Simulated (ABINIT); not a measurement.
# InAs (F-43m): zone-centre phonons, part 2 of 3

Aim: the zone-centre modes of InAs (F-43m).

ABINIT 10.8.3; DFT LDA, scalar-relativistic, plane waves, PseudoDojo norm-conserving pseudopotentials.

So far. Step 3 (Relaxation): The volume changes by -0.6 % in this run and stands -0.6 % from the first cell. Step 4 (Self-consistent run for the response): The cell stands at -8.6 GPa: the relaxation ran with a smoothed and higher cutoff and on another k mesh. A stress of this size shows a cutoff too low for these files. The relaxed cell has a = 6.023 Å (conventional setting).

The database entry behind the starting cell differs from later determinations by our own check (about 0.4 % short), so it need not match the best structure at ambient conditions.

## Step 5: Zone-centre response

At q = 0 one unit cell holds all displacements. The response is solved for single atoms along the cell's directions, and symmetry skips those that follow from others. The crystal is treated as a metal, which screens a static field, so no field response is asked.

dfpt_gamma.abi

```

# common to the responses
getwfk_filepath "gso_WFK"
kptopt 2
nqpt 1
qpt 0.0 0.0 0.0
asr 0
chneut 0

# displacements
rfphon 1
rfatpol 1 2
rfdir 1 1 1
tolvrs 1.0d-10
prtwf 0

# basis, mesh and filling
ecut 34.0
ngkpt 12 12 12
nshiftk 1
shiftk 0.0 0.0 0.0
istwfk *1
occopt 7
tsmear 0.01
nband 21
nstep 100
diemac 1000000.0
prtebands 0
prtgsr 0

# cell and atoms
acell 8.048827781 8.048827781 8.048827781
rprim 
    -0.7071067812 0.0 0.7071067812
    0.0 0.7071067812 0.7071067812
    -0.7071067812 0.7071067812 0.0
ntypat 2
znucl 49 33
natom 2
typat 1 2
xred 
    0.0 0.0 0.0
    0.25 0.25 0.25
pp_dirpath "./pseudo"
pseudos "In.upf, As.upf"
```

The run is started by

```bash
OMP_NUM_THREADS=1 mpirun -n 8 abinit dfpt_gamma.abi > dfpt_gamma.log
```

Numbers of over 12 decimals in the logs are rounded to 6 here.

dfpt_gamma.abo, the main output file:

```text
[banners, grids, parts of the stress and lines that vanish by symmetry left out]
- input  file    -> dfpt_gamma.abi
- output file    -> dfpt_gamma.abo
- root for input  files -> dfpt_gammai
- root for output files -> dfpt_gammao

 Symmetries : space group F-4 3 m (#216); Bravais cF (face-center cubic)
================================================================================
 Values of the parameters that define the memory need of the present run (RF).
     intxc =       0      iscf =       7    lmnmax =       6     lnmax =       6
     mgfft =      45  mpssoang =       3    mqgrid =    3001     natom =       2
  nloc_mem =       1    nspden =       1   nspinor =       1    nsppol =       1
      nsym =      24    n1xccc =    2501    ntypat =       2    occopt =       7
   xclevel =       1
-    mband =          21        mffmem =           1         mkmem =         109
-   mkqmem =         109        mk1mem =         109           mpw =        3523
      nfft =       91125          nkpt =         868
- my_mband =          21
================================================================================
================================================================================

--------------------------------------------------------------------------------
------------- Echo of variables that govern the present computation ------------
--------------------------------------------------------------------------------
-
- outvars: echo of selected default values
-   iomode0 =  0 , fftalg0 =312 , wfoptalg0 =  0
-
- outvars: echo of global parameters not present in the input file
-  max_nthreads =    1
-
 -outvars: echo values of preprocessed input variables
 [... echo left out ...]
================================================================================

 chkinp: Checking input parameters for consistency.

[...]
== DATASET  1 ==================================================================
-   mpi_nproc: 8, omp_nthreads: 1 (-1 if OMP is not activated)

--- !DatasetInfo
iteration_state: {dtset: 1, }
dimensions: {natom: 2, nkpt: 868, mband: 21, nsppol: 1, nspinor: 1, nspden: 1, mpw: 3523, }
cutoff_energies: {ecut:  34.0, pawecutdg:  -1.0, }
electrons: {nelect:   2.80000000E+01, charge:   0.00000000E+00, occopt:   7.00000000E+00, tsmear:   1.00000000E-02, }
meta: {optdriver: 1, rfphon: 1, }
...

 mkfilename: getwfk from: gso_WFK

 Real(R)+Recip(G) space primitive vectors, cartesian coordinates (Bohr,Bohr^-1):
 R(1)= -5.6913807  0.0000000  5.6913807  G(1)= -0.0878521 -0.0878521  0.0878521
 R(2)=  0.0000000  5.6913807  5.6913807  G(2)=  0.0878521  0.0878521  0.0878521
 R(3)= -5.6913807  5.6913807  0.0000000  G(3)= -0.0878521  0.0878521 -0.0878521
 Unit cell volume ucvol=  3.6870829E+02 bohr^3
 Angles (23,13,12)=  6.00000000E+01  6.00000000E+01  6.00000000E+01 degrees
 setup1 : take into account q-point for computing boxcut.

 getcut: wavevector=  0.0000  0.0000  0.0000  ngfft=  45  45  45
         ecut(hartree)=     34.000   => boxcut(ratio)=   2.08265

--- Pseudopotential description ------------------------------------------------
- pspini: atom type   1  psp file is ./pseudo/In.upf

- pspini: atom type   2  psp file is ./pseudo/As.upf

   1.49220217E+03                                ecore*ucvol(ha*bohr**3)
--------------------------------------------------------------------------------

 ==>  initialize data related to q vector <==

 The list of irreducible perturbations for this q vector is:
    1)    idir= 1    ipert=   1
    2)    idir= 1    ipert=   2

[...]
The perturbation idir=   2  ipert=   1 is
 symmetric of a previously calculated perturbation.
 So, its SCF calculation is not needed.

 The perturbation idir=   3  ipert=   1 is
 symmetric of a previously calculated perturbation.
 So, its SCF calculation is not needed.

 The perturbation idir=   2  ipert=   2 is
 symmetric of a previously calculated perturbation.
 So, its SCF calculation is not needed.

 The perturbation idir=   3  ipert=   2 is
 symmetric of a previously calculated perturbation.
 So, its SCF calculation is not needed.

--------------------------------------------------------------------------------
 Perturbation wavevector (in red.coord.)   0.000000  0.000000  0.000000
 Perturbation : displacement of atom   1   along direction   1
 Found     2 symmetries that leave the perturbation invariant.

[...]
dfpt_looppert : total number of electrons, from k and k+q
  fully or partially occupied states are    2.800000E+01 and    2.800000E+01.
 Initialisation of the first-order wave-functions :
  ireadwf=   0

--- !BeginCycle
iteration_state: {dtset: 1, }
solver: {iscf: 7, nstep: 100, nline: 4, wfoptalg: 0, }
tolerances: {tolvrs: 1.00E-10, }
...

     iter   2DEtotal(Ha)        deltaE(Ha) residm    vres2
-ETOT  1   11.515946272447     -1.671E+04 2.887E+01 5.746E+02
 ETOT  2   5.172822     -6.343E+00 3.145E-02 6.291E+01
 ETOT  3   5.150630     -2.219E-02 8.933E-04 5.401E+00
 ETOT  4   5.149614     -1.015E-03 4.319E-05 2.366E-01
 ETOT  5   5.149523     -9.139E-05 1.863E-06 1.042E-02
[...]
At SCF step   11       vres2   =  3.13E-11 < tolvrs=  1.00E-10 =>converged.
[...]
Mean square residual over all n,k,spin=   12.810E-15; max=  24.366E-13

 Thirteen components of 2nd-order total energy (hartree) are
 1,2,3: 0th-order hamiltonian combined with 1st-order wavefunctions
     kin0=   2.29994849E+04 eigvalue=   1.30864448E+03  local=  -1.30772923E+04
 4,5,6: 1st-order hamiltonian combined with 1st and 0th-order wfs
 loc psp =  -5.16301850E+03  Hartree=   1.48486114E+03     xc=  -2.42788343E+02
 note that "loc psp" includes a xc core correction that could be resolved
 7,8,9: eventually, occupation + non-local contributions
    edocc=   2.85638543E+01     enl0=   4.21157519E+03   enl1=  -2.82630792E+04
 1-9 gives the relaxation energy (to be shifted if some occ is /=2.0)
   erelax=  -1.67130489E+04
 10,11,12 Non-relaxation  contributions : frozen-wavefunctions and Ewald
 fr.local=   2.29380141E+03 fr.nonlo=   1.41367610E+04  Ewald=   1.43517739E+02
 13,14 Frozen wf xc core corrections (1) and (2)
 frxc 1  =  -4.98337242E+02  frxc 2 =   6.42455525E+02
 Resulting in :
 2DEtotal=    0.5149520462E+01 Ha. Also 2DEtotal=    0.140125590283E+03 eV
    (2DErelax=   -1.6713048871E+04 Ha. 2DEnonrelax=    1.6718198391E+04 Ha)
    (  non-var. 2DEtotal :    5.1495175031E+00 Ha)

[...]
Perturbation wavevector (in red.coord.)   0.000000  0.000000  0.000000
 Perturbation : displacement of atom   2   along direction   1
 Found     2 symmetries that leave the perturbation invariant.

--------------------------------------------------------------------------------

--------------------------------------------------------------------------------

 dfpt_looppert : total number of electrons, from k and k+q
  fully or partially occupied states are    2.800000E+01 and    2.800000E+01.
 Initialisation of the first-order wave-functions :
  ireadwf=   0

--- !BeginCycle
iteration_state: {dtset: 1, }
solver: {iscf: 7, nstep: 100, nline: 4, wfoptalg: 0, }
tolerances: {tolvrs: 1.00E-10, }
...

     iter   2DEtotal(Ha)        deltaE(Ha) residm    vres2
-ETOT  1   17.477326427948     -6.117E+04 5.237E+01 4.850E+02
[...]
ETOT 10   5.152870      6.548E-11 5.119E-10 1.816E-09
 ETOT 11   5.152870     -6.548E-11 4.487E-11 4.132E-11

 At SCF step   11       vres2   =  4.13E-11 < tolvrs=  1.00E-10 =>converged.
[...]
Mean square residual over all n,k,spin=   56.954E-15; max=  44.867E-12

 Thirteen components of 2nd-order total energy (hartree) are
 1,2,3: 0th-order hamiltonian combined with 1st-order wavefunctions
     kin0=   6.46817122E+04 eigvalue=   7.29427058E+03  local=  -2.28532667E+04
 4,5,6: 1st-order hamiltonian combined with 1st and 0th-order wfs
 loc psp =  -1.08007661E+04  Hartree=   4.11414123E+03     xc=  -7.89560802E+02
 note that "loc psp" includes a xc core correction that could be resolved
 7,8,9: eventually, occupation + non-local contributions
    edocc=   3.46153297E+01     enl0=   8.69857200E+03   enl1=  -1.11560202E+05
 1-9 gives the relaxation energy (to be shifted if some occ is /=2.0)
   erelax=  -6.11804839E+04
 10,11,12 Non-relaxation  contributions : frozen-wavefunctions and Ewald
 fr.local=   5.20250963E+03 fr.nonlo=   5.57721383E+04  Ewald=   1.43517739E+02
 13,14 Frozen wf xc core corrections (1) and (2)
 frxc 1  =  -1.08845833E+03  frxc 2 =   1.15592943E+03
 Resulting in :
 2DEtotal=    0.5152869749E+01 Ha. Also 2DEtotal=    0.140216729008E+03 eV
    (2DErelax=   -6.1180483864E+04 Ha. 2DEnonrelax=    6.1185636734E+04 Ha)
    (  non-var. 2DEtotal :    5.1528679368E+00 Ha)

[...]
---- first-order wavefunction calculations are completed ----

 ==> Compute Derivative Database <==

 [... matrices left out ...]
  Phonon wavevector (reduced coordinates) :  0.00000  0.00000  0.00000
 Phonon energies in Hartree :
   1.033483E-05  1.033483E-05  1.033483E-05  9.808587E-04  9.808587E-04
   9.808587E-04
 Phonon frequencies in cm-1    :
-  2.268232E+00  2.268232E+00  2.268232E+00  2.152736E+02  2.152736E+02
-  2.152736E+02

== END DATASET(S) ==============================================================
================================================================================

 -outvars: echo values of variables after computation
            acell      8.0488277810E+00  8.0488277810E+00  8.0488277810E+00 Bohr
           etotal      5.1528697487E+00
            fcart      0.0000000000E+00  0.0000000000E+00  0.0000000000E+00
           strten      0.0000000000E+00  0.0000000000E+00  0.0000000000E+00
================================================================================
```

It took 6 min on 8 MPI ranks of Arm Neoverse V2, shared host.

This step gave:

| Property | Result |
| --- | --- |
| largest acoustic frequency at the zone centre before the sum rule | 2.27 cm⁻¹ |
| highest optical zone-centre mode (no LO-TO term) | 215.3 cm⁻¹ |
| lowest optical zone-centre mode | 215.3 cm⁻¹ |

The acoustic modes at Γ come out as far as 2.3 cm⁻¹ from zero, where they should vanish, a small numerical error.

(Continued in part 3 of 3.)

[Host names and launcher messages were left out of these logs when they were recorded.]

[Logs are printed without paths, hosts, clocks, repeated set-up lines and the standing remarks that a program may print on its own settings, such as how far it seeks lower states.]

[Hosts, paths, dates, database ids (printed as entryN), source tags and the programs' standing remarks are cut or masked in the printed files.]
